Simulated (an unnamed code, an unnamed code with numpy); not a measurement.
**Band extrema and thermoelectric coefficients of MgO (Periclase)**

Wanted: the gap, valleys, effective masses and constant-relaxation-time transport of MgO (Periclase).

Main program and level: unnamed code; DFT PBEsol, scalar-relativistic, plane waves, PAW.

The experiments to compare with:

“Electronic structure of alkaline earth and post-transition metal oxides” (2009, arxiv:0908.1581) quotes from earlier work for MgO, rocksalt (bulk crystal): band gap (literature experimental gap) 7.83 eV [Literature value based on experiment; other listed experimental values range from 7.7 to …].

The database entry behind the starting cell differs from later determinations by our own check (about 0.1 % long), so it need not match the best structure at ambient conditions.

**1. Starting point**

Symmetry: Fm-3m, No. 225, cubic system. The conventional cell has a = 4.217 Å, b = 4.217 Å, c = 4.217 Å, α = 90.00°, β = 90.00°, γ = 90.00°. Nearest to Mg lie 6 O at 2.11 Å. Nearest to O lie 6 Mg at 2.11 Å. Farther neighbours and most contacts between anions are not listed.

As a file:

```cif
data_structure
_symmetry_space_group_name_H-M 'Fm-3m'
_symmetry_Int_Tables_number 225
_cell_length_a 4.2170
_cell_length_b 4.2170
_cell_length_c 4.2170
_cell_angle_alpha 90.000
_cell_angle_beta 90.000
_cell_angle_gamma 90.000
_cell_volume 74.99
loop_
_atom_site_label
_atom_site_type_symbol
_atom_site_symmetry_multiplicity
_atom_site_Wyckoff_symbol
_atom_site_fract_x
_atom_site_fract_y
_atom_site_fract_z
_atom_site_occupancy
Mg1 Mg 4 a 0.00000 0.00000 0.00000 1
O1 O 4 b 0.50000 0.00000 0.00000 1
```

**2. A first look on a coarse mesh**

A coarse mesh with broad smearing shows cheaply whether there is a gap and how far the cell is from rest. The later settings follow from it.

The input, input.yaml:

```yaml
crystal:
  lattice:
    - [0.0, 2.1085, 2.1085]
    - [2.1085, 0.0, 2.1085]
    - [2.1085, 2.1085, 0.0]
  atoms:
    - { symbol: Mg, position: [0.0, 0.0, 0.0] }
    - { symbol: O, position: [0.5, 0.5, 0.5] }
kpoints:
  mp_grid: { grid: [8, 8, 8] }
hamiltonian:
  xc: pbesol
scf:
  occupations: { method: gaussian, width: 0.05 }
output:
  forces: true
  stress: true
  eigenvalues: true
```

On the command line:

```bash
dft run input.yaml --threads 8 --pin off --max-ram 16384MiB --backend cpu --events-out ev --progress --plain --runs-dir out
```

Planned after this: the cell as tabulated; bands over the whole zone; effective masses; boltzmann transport at constant relaxation time.

What does the calculation give for the gap and electron masses (mₑ)?

MgO (Periclase) has a direct gap of 4.60 eV at this level, from Γ to Γ, with conductivity masses of 0.34 mₑ (from the curvature) for electrons and 2.3 mₑ (thermal average) for holes. The conduction valley is nearly isotropic. The valence top is 3-fold degenerate, so holes have several branches whose masses depend on direction.

| Item | Value |
| --- | --- |
| gap | 4.600 eV, direct |
| valence-band maximum | Γ |
| conduction-band minimum | Γ |
| electron masses (mₑ) | 0.34, 0.34, 0.34 |
| hole masses along [100], from the top branch down (mₑ) | 2.09, 2.09, 0.381 |
| hole masses along [111], from the top branch down (mₑ) | 3.61, 3.61, 0.33 |
| Seebeck coefficient at 300 K, p-type 1e19 cm⁻³ (x, y, z) | 511, 511, 511 µV/K |

At 1e20 cm⁻³ and 300 K the power factor over τ is larger for holes, by a factor of 7.0; equal relaxation times are assumed, which favours heavy bands. Between 1e17 and 1e18 cm⁻³ the Seebeck coefficient of holes falls by 198 µV/K, the (k/e) ln 10 = 198 µV/K a decade of a non-degenerate gas. Semilocal functionals usually give gaps that are too small, and light masses that are too light along with them. Without spin–orbit coupling the valence top is threefold; the coupling would split off one band and change the heavy-hole masses. Heavy hole masses rest on level differences of a few meV, which the changing plane-wave count disturbs at this cutoff; they can be off by a quarter.

Calculation against experiment:

| quantity | measured | PBEsol |
| --- | --- | --- |
| band gap (least gap) (eV) | 7.83 | 4.60 (-3.23 eV) |

Measured values from arxiv:0908.1581 (2009).

**Verdict.** The band gap is off by -3.23 eV: a clear miss. Local and semilocal functionals usually give gaps below the measured ones. Zero-point and thermal motion shift the measured gap.

Wall times in the study that this comes from, which may hold more runs than are used here (unnamed code, PBEsol, MgO, 2 atoms, cutoff 420 eV), all on 8 threads of Intel Xeon at 2.70GHz, shared host:

| run | k-mesh | dense mesh | wall time |
| --- | --- | --- | --- |
| SCF | 8×8×8 | – | 0.45 s |
| SCF | 10×10×10 | – | 0.49 s |
| SCF, dense-mesh levels and bands, from a saved state | 10×10×10 | 20×20×20 | 0.89 s |
| SCF and states at listed k-points, from a saved state | 10×10×10 | – | 0.7 s |

Each time is that of one step. Some steps read the files of earlier runs, which need not all be listed here.

[Launcher and loader lines and one remark on files are left out of these logs.]

[Logs are printed without paths, hosts, clocks, repeated set-up lines and the standing remarks that a program may print on its own settings, such as how far it seeks lower states.]

[Hosts, paths, dates, database ids (printed as entryN), source tags and the programs' standing remarks are cut or masked in the printed files.]
